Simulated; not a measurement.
# CdS (P6_3mc): V_Cd, q = +1, part 2 of 2

One charge state (+1) of a vacancy in CdS (P6_3mc), run in a cell of 72 host atoms with 1 Cd taken out.

Plane-wave PAW DFT, r2SCAN; relaxation and single points of a defect supercell at fixed charge in a uniform background.

So far: Set-up; Relaxation, r2SCAN.

**3. Single point on the relaxed structure**

Level of this step: plane-wave PAW DFT, r2SCAN; single point of a charged defect supercell on the structure relaxed with r2SCAN; PAW set soft_1.

Defect states can disperse in a cell of this size, so the energy is taken again at a 2×2×2 shifted mesh, on the relaxed structure. This run also reports how far each state near the gap is spread, and the spin density at the nuclei.

The sampling is now a 2×2×2 shifted mesh.

Input file qp1_M1.point/input.yaml:

```yaml
crystal:
  checkpoint: "../qp1_M1.relax.run"
  host: checkpoint
total_charge: 1
basis:
  ecutwfc: 500
  xc_grid: 2
hamiltonian:
  xc: r2scan
  pseudopotentials: { kind: paw, paw: { folder: soft_1 } }
kpoints:
  mp_grid: { grid: [2, 2, 2], shift: [0.5, 0.5, 0.5] }
magnetization:
  spin_polarized: true
  initial_magnetization: 1
  spin_locking: { lock_magnetization: hard }
scf:
  occupations: { method: fermi_dirac, width: 0.01 }
  max_iter: 80
output:
  forces: true
  eigenvalues: true
  charged_corrections:
    epsilon: [6.29, 6.29, 6.38]
    static_epsilon: [9.82, 9.82, 10.49]
    defect_position: [0.444444, 0.555556, 0.500053]
  eigenstates: { localisation: true }
  populations: true
  efg: {}
checkpoint:
  read: "../qp1_M1.relax.run"
  write: "../qp1_M1.point.run"
  compress: false
  write_wavefunctions: false
  write_every: 100000
```

The run is started by

```console
> dft run input.yaml --threads 6 --pin off --max-ram 37683MiB --backend cuda --events-out ev --progress --plain --runs-dir out
```

Numbers of over 12 decimals in the logs are rounded to 6 here.

The log of the run:

```text
[...]
crystal.checkpoint: the structure is that of <dir>, a `relax` run, at its step 7: its result, under r2scan at a charge of 1 e; 71 atoms read, 0 with a starting moment; crystal.structure_sha256 for this input is
Cd: output.efg is read without spin–orbit coupling, which moves field gradients at and beside such atoms by some per cent and up to a factor of two; PAW files take it under magnetization.noncollinear and magnetization.spin_orbit
[...]
concurrent solve slots: 4 of 6 are kept, ahead of what memory takes: no pass of the eigensolver takes more rounds on 4
[...]
GPU FFT provider: cuFFT
GPU libraries: cuBLAS 13.8.2, cuFFT 12.4.0, cuSOLVER 12.3.4
Crystal: 71 atoms, lattice volume = 1829.072 Å³
Basis set: ecut = 500 eV, 46549 PW (Γ), exchange–correlation on 192×192×200 points (8 copies of the dense FFT grid, shifted against one another)
Bands: 550, of which v1, the nominal top of the filled ones, is band 458 counted from 1 (457 counted from 0)
Symmetry: 1 space group operations
[...]
k-points: 4 of 8 (time reversal used)
[...]
Stability of the state it starts from, as read at its close in the collinear treatment: not read, because the mixer in use, unlike msr1, does not test its closes by its own steps (another_mixer); its run was given moments
Starting moments: Σ|m| = 1 μB on 71 of 71 sites; this step starts from the density that it was given
[...]
GPU buffer pool allocated for 921600 grid points (all kernels)
[...]
SCF iter   1: F=—  HF=-322057.279878 eV  |F-HF|=—  |Δ(HF+E_count)|=         —  Δρ=1.26e-3 (↑1.26e-3 ↓8.68e-4)  dr2=1.47e-1  dr2_τ=7.01e-4  dr2_m=8.94e-3  M=1.000 μB ∫|m|=2.468 μB  β_m=1.20  ethr=1.76e-5  ⟨swp⟩=10.2  Hψ=28618  notcnv=0  defer=2
[...]
spin=Collinear: Kerker preconditioning applied to the charge; magnetization (m = ρ↑ − ρ↓) channel mixes plain (no charge-response kernel on spin).
SCF iter   2: F=—  HF=-322057.319564 eV  |F-HF|=—  |Δ(HF+E_count)|=   3.97e-2  Δρ=2.87e-3 (↑2.87e-3 ↓8.55e-4)  dr2=8.67e-1  dr2_τ=1.98e-3  dr2_m=2.53e-2  M=1.000 μB ∫|m|=1.810 μB  β_m=1.20  ethr=1.60e-5  ⟨swp⟩=3.1  Hψ=7776  notcnv=0  defer=348  κ⁻¹=1.0e0(r=1)
[...]
SCF iter  36: F=-322057.288435 eV  HF=-322057.288435 eV  |F-HF|=1.86e-8  |Δ(HF+E_count)|=   3.03e-8  Δρ=4.20e-7 (↑3.43e-7 ↓4.20e-7)  dr2=2.75e-8  dr2_τ=5.49e-11  dr2_m=6.54e-10  M=1.000 μB ∫|m|=2.620 μB  ethr=1.09e-11  ⟨swp⟩=11.0  Hψ=20412  notcnv=0
SCF 1 converged in 36 iterations: F = -322057.288435 eV  dr2 = 2.75e-8
[...]
this state was not tested for a lower state beside it, because the mixer in use, unlike msr1, does not test its closes by its own steps (another_mixer; see scf.mixing.algorithm and scf.lower_state_search)
SCF converged after 36 iterations
Magnetization: 1.0000 μB (458.0000 up, 457.0000 down)
Absolute magnetization: 2.6257 μB (∫|ρ↑−ρ↓|, with the PAW one-centre terms)
[...]
Per-site moments (μB) at R_I (Å): [(0.000862616, 1.050150), (-3.2727455394943574e-6, 1.049569), (0.013598, 1.047651), [... 68 left out ...]
Free energy (F): -322057.288435 eV
[...]
Internal energy: -322057.280163 eV  (E = F + TS)
E sigma→0 (E₀):  -322057.284299 eV
Entropy (-TS):   -0.008272 eV (-0.117 meV/atom)
Fermi energy:    5.913820 (↑ 5.976926, ↓ 5.880371) eV
[...]
--- Forces (eV/Å), atoms counted from 1 ---
  atom   1  Cd    -0.01152997     0.00241371     0.00950915
  atom   2  Cd     0.01094922     0.01497138     0.00928128
  [... 3 atoms left out ...]
  atom   6  Cd     0.01587070     0.01791553     0.02293778
  [... 2 atoms left out ...]
  atom   9  Cd     0.01301182     0.01388798    -0.00618041
  [... 1 atom left out ...]
  atom  11  S     -0.05502893    -0.05244772    -0.01819825
  [... 2 atoms left out ...]
  atom  14  Cd     0.03510043    -0.03545913    -0.00435188
  [... 15 atoms left out ...]
  atom  30  Cd     0.02136486     0.01350287     0.00685465
  [... 2 atoms left out ...]
  atom  33  Cd    -0.02274666     0.01412453     0.02597750
  [... 1 atom left out ...]
  atom  35  S      0.00633285    -0.01347283    -0.01381437
  [... 3 atoms left out ...]
  atom  39  S      0.02002364    -0.00275792     0.00163006
  atom  40  Cd    -0.02473468     0.03678311     0.05042465
  [... 1 atom left out ...]
  atom  42  S      0.02058197     0.03352407     0.03161672
  [... 29 atoms left out ...]
  max |Σ_I F_I| component: 3.24e-2 eV/Å
--- PAW observables at the nuclei: V_zz in 10²¹ V/m², potentials from the cell's mean, atoms counted from 1 ---
  [... 10 lines on atoms farther from the defect left out ...]
  atom   6  Cd V_zz =    -3.471023   η = 0.3894   by run symmetry: allowed
            electrostatic potential = -7703.854854 V   contact ρ = 1092708.061864 e/Å³   contact ρ_s (e/Å³): all electrons -0.582668, valence -0.551585
  [... 4 lines on atoms farther from the defect left out ...]
  atom   9  Cd V_zz =    -4.107500   η = 0.1014   by run symmetry: allowed
[...]
atom  11  S  V_zz =    +1.764928   η = 0.4086   by run symmetry: allowed
[...]
atom  14  Cd V_zz =    -2.281897   η = 0.8799   by run symmetry: allowed
[...]
atom  30  Cd V_zz =    -2.353399   η = 0.9604   by run symmetry: allowed
[...]
atom  33  Cd V_zz =    -2.341208   η = 0.2348   by run symmetry: allowed
[...]
atom  35  S  V_zz =    +3.961811   η = 0.1800   by run symmetry: allowed
[...]
atom  39  S  V_zz =    +9.319672   η = 0.0071   by run symmetry: allowed
[...]
atom  40  Cd V_zz =    -1.982565   η = 0.7695   by run symmetry: allowed
[...]
atom  42  S  V_zz =    +4.855795   η = 0.0949   by run symmetry: allowed
[...]
F Makov-Payne    = n/a  (the rows are of the electrons' constant alone; dft place-levels tells what screens the charge)
[...]
--- Band table (eV; the first three rows and the last of 8) ---
[...]
[... further k-points left out ...]
--- Löwdin populations: 71 sites ---
  site symbol       q [e]    m [muB]
     0     Cd     18.6978    -0.0000
     1     Cd     18.6971     0.0000
  [... 3 atoms left out ...]
     5     Cd     18.6993     0.0001
  [... 2 atoms left out ...]
     8     Cd     18.6992    -0.0006
  [... 1 atom left out ...]
    10      S      6.9210     0.2115
  [... 2 atoms left out ...]
    13     Cd     18.6969     0.0004
  [... 15 atoms left out ...]
    29     Cd     18.6938     0.0000
  [... 2 atoms left out ...]
    32     Cd     18.6940    -0.0003
  [... 1 atom left out ...]
    34      S      6.8910     0.3415
  [... 3 atoms left out ...]
    38      S      6.8090    -0.5071
    39     Cd     18.6918    -0.0001
  [... 1 atom left out ...]
    41      S      6.8725     0.3953
  [... 29 atoms left out ...]
  spilling = 0.006945 (of n_electrons = 915.000000)
```

The job ended after 58 s (1 × NVIDIA H100 80GB HBM3 with 6 threads of AMD EPYC 7R13 (Zen 3), shared host; peak memory 5.9 GiB; 4 min of CPU time).

Under r2SCAN at a 2×2×2 shifted mesh the largest force component on this structure is 0.08 eV/Å.

From eigenstates.tsv, first k-point; energies on the run's zero. The participation number counts the atoms that a state is spread over, of 71; bands count from 0.

```tsv
spin	band	energy (eV)	occupation	participation	largest share on	share
down	451	5.574	1.00	26.5	S42	0.13
down	452	5.637	1.00	42.8	S38	0.05
down	453	5.652	1.00	43.8	S35	0.06
down	454	5.667	1.00	40.2	S11	0.08
down	455	5.750	1.00	30.7	S11	0.11
down	456	5.799	1.00	45.5	S11	0.04
down	457	5.895	0.18	15.0	S42	0.21
down	458	6.069	0.00	7.7	S35	0.29
down	459	8.812	0.00	70.3	Cd2	0.02
down	460	9.369	0.00	58.5	Cd60	0.03
down	461	9.427	0.00	57.3	Cd34	0.04
up	452	5.606	1.00	46.2	S20	0.04
up	453	5.621	1.00	42.2	S19	0.03
up	454	5.641	1.00	45.6	S11	0.05
up	455	5.655	1.00	47.1	S35	0.04
up	456	5.762	1.00	42.7	S39	0.05
up	457	5.837	1.00	50.6	S11	0.03
up	458	6.010	0.04	3.6	S39	0.51
up	459	8.798	0.00	70.4	Cd48	0.02
up	460	9.348	0.00	58.5	Cd60	0.03
up	461	9.414	0.00	57.5	Cd34	0.04
up	462	9.631	0.00	68.4	Cd1	0.02
```

Valence electrons by atom (Löwdin), nearest atoms first, with the excess over far atoms of the same element, which can also hold differences between inequivalent host sites (the log counts sites from 0):

```tsv
atom	distance from the centre (Å)	electrons	excess
S11	2.37	6.921	-0.164
S35	2.50	6.891	-0.194
S42	2.54	6.872	-0.213
S39	2.65	6.809	-0.276
Cd9	4.04	18.699	0.003
Cd6	4.08	18.699	0.003
Cd40	4.09	18.692	-0.005
Cd33	4.10	18.694	-0.003
```

The largest moments in the atoms' spheres: S39 -0.34, S42 0.27, S35 0.23, S11 0.14, S27 0.07, S58 0.06 μB.

From the caveats of place-levels on the r2SCAN run of this state at a 2×2×2 shifted mesh, each cut to its opening words:

- charge +1 (1 μB): it parts from the run at its places by a charge that spreads by about 3.2 Å along one vector (2.3 Å or more is wide), by its potential at epsilon [6.29, 6.29, [...]
- charge +1 (1 μB): its moments are held at its close (magnetization.spin_locking), by a field of 0.048 eV a Bohr magneton, and its energy and levels are of the state that this [...]
- charge +1 (1 μB): flagged: stability check not made

**4. Summary of results**

- charge: +1
- total moment: 1.00 μB, locked in the input
- energy over the lowest state of this charge, uncorrected: 0.04 eV
- energy gained in the first finished relaxation of this state as set up: 0.55 eV, from the randomly displaced start
- largest displacement from the ideal sites: 0.18 Å
- atoms nearest to the centre: S 2.37, S 2.50, S 2.54, S 2.65, Cd 4.04, Cd 4.08, Cd 4.09, Cd 4.10, Cd 4.11, Cd 4.12, Cd 4.12, Cd 4.14 Å
- states at the filling edge: filled in part
- largest moment in an atom's sphere: -0.34 μB on S39

What this shows: At charge +1 the cell relaxes by 0.55 eV from its start (a figure that depends in part on that start) in its first finished relaxation; after the last one (r2SCAN) atoms stand up to 0.18 Å from the ideal sites. place-levels (r2SCAN) holds charge +1 at 3 μB (lowest) and 1 μB (0.03 eV over the lowest), and puts (+1/0) at 0.00 eV (with band filling) above the valence top, with a gap of 1.63 eV. Another run of this charge, with another spin or start, lies 0.04 eV lower under r2SCAN at a 2×2×2 shifted mesh, a margin that sampling or further relaxation can turn. The energy fell by 0.548 eV from the randomly displaced start; against the sites as typed, S11 ends farthest off, by 0.18 Å, once the mean shift is taken out. Under r2SCAN at a 2×2×2 shifted mesh, some levels at the filling edge are filled in part, under a smearing of 0.01 eV. What this leaves open: r2SCAN makes the gap too small and tends to spread out bound carriers; spin–orbit coupling, which can matter with heavy atoms, is left out.

[Logs are printed without paths, hosts, clocks, repeated set-up lines and the standing remarks that a program may print on its own settings, such as how far it seeks lower states.]

[Hosts, paths, dates, database ids (printed as entryN), source tags and the programs' standing remarks are cut or masked in the printed files.]

[A defect's name tells the site on which it was built; relaxed atoms can leave that site.]

[For some hosts the program warned that the k-mesh of the response run may be too coarse for force constants and the static dielectric constant; such warnings are not shown here.]
